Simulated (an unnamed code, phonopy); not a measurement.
Records of electronic-structure calculations.

**BN (F-43m): phonons against volume**

It takes space group F-43m (No. 216, cubic). Conventional cell: a = 3.580 Å, b = 3.580 Å, c = 3.580 Å, α = 90.00°, β = 90.00°, γ = 90.00°. Nearest to B lie 4 N at 1.55 Å. N has 4 B at 1.55 Å nearest. Farther neighbours and most contacts between anions are not listed.

```xyz
2
Lattice="0.0000 1.7899 1.7899 1.7899 0.0000 1.7899 1.7899 1.7899 0.0000" Properties=species:S:1:pos:R:3 pbc="T T T"
B     0.0000    0.0000    0.0000
N     2.6849    2.6849    2.6849
```

| Item | Value |
| --- | --- |
| method | DFT LDA, scalar-relativistic, plane waves, PAW; PAW set soft_1 |
| program | unnamed code and phonopy 4.10.0 |
| settings of one run | cutoff 420 eV, 12×12×12 k-mesh, fixed occupations, search for lower states off, 4×4×4 q-mesh, PAW set soft 1 |
| cost | 15 runs, 2.9 min in all on 8 threads of Arm Neoverse N1, shared host (the runs of this entry) |
| notes | The program’s warnings: phonon interpolation lacks quadrupole term. |
| volume expansion coefficient at 300 K | 5.03 1e-6/K |
| isothermal bulk modulus at 300 K | 390.3 GPa |
| C_P at 300 K | 8.044 J/mol-atom/K |
| Grüneisen parameter at 300 K | 0.853 |
| mean mode Grüneisen parameter at 300 K | 0.835 |

Near room temperature BN expands by 5.03 × 10⁻⁶/K in volume by LDA, with C_P = 8.04 J/(mol K) per mole of atoms and B_T = 390 GPa. C_P at room temperature is 32 % of the classical 3R an atom, so the stiffest modes are still partly frozen out.

[Logs are printed without paths, hosts, clocks, repeated set-up lines and the standing remarks that a program may print on its own settings, such as how far it seeks lower states.]

[Hosts, paths, dates, database ids (printed as entryN), source tags and the programs' standing remarks are cut or masked in the printed files.]

[A step with changed settings may run another functional than the one named; its input shows which.]
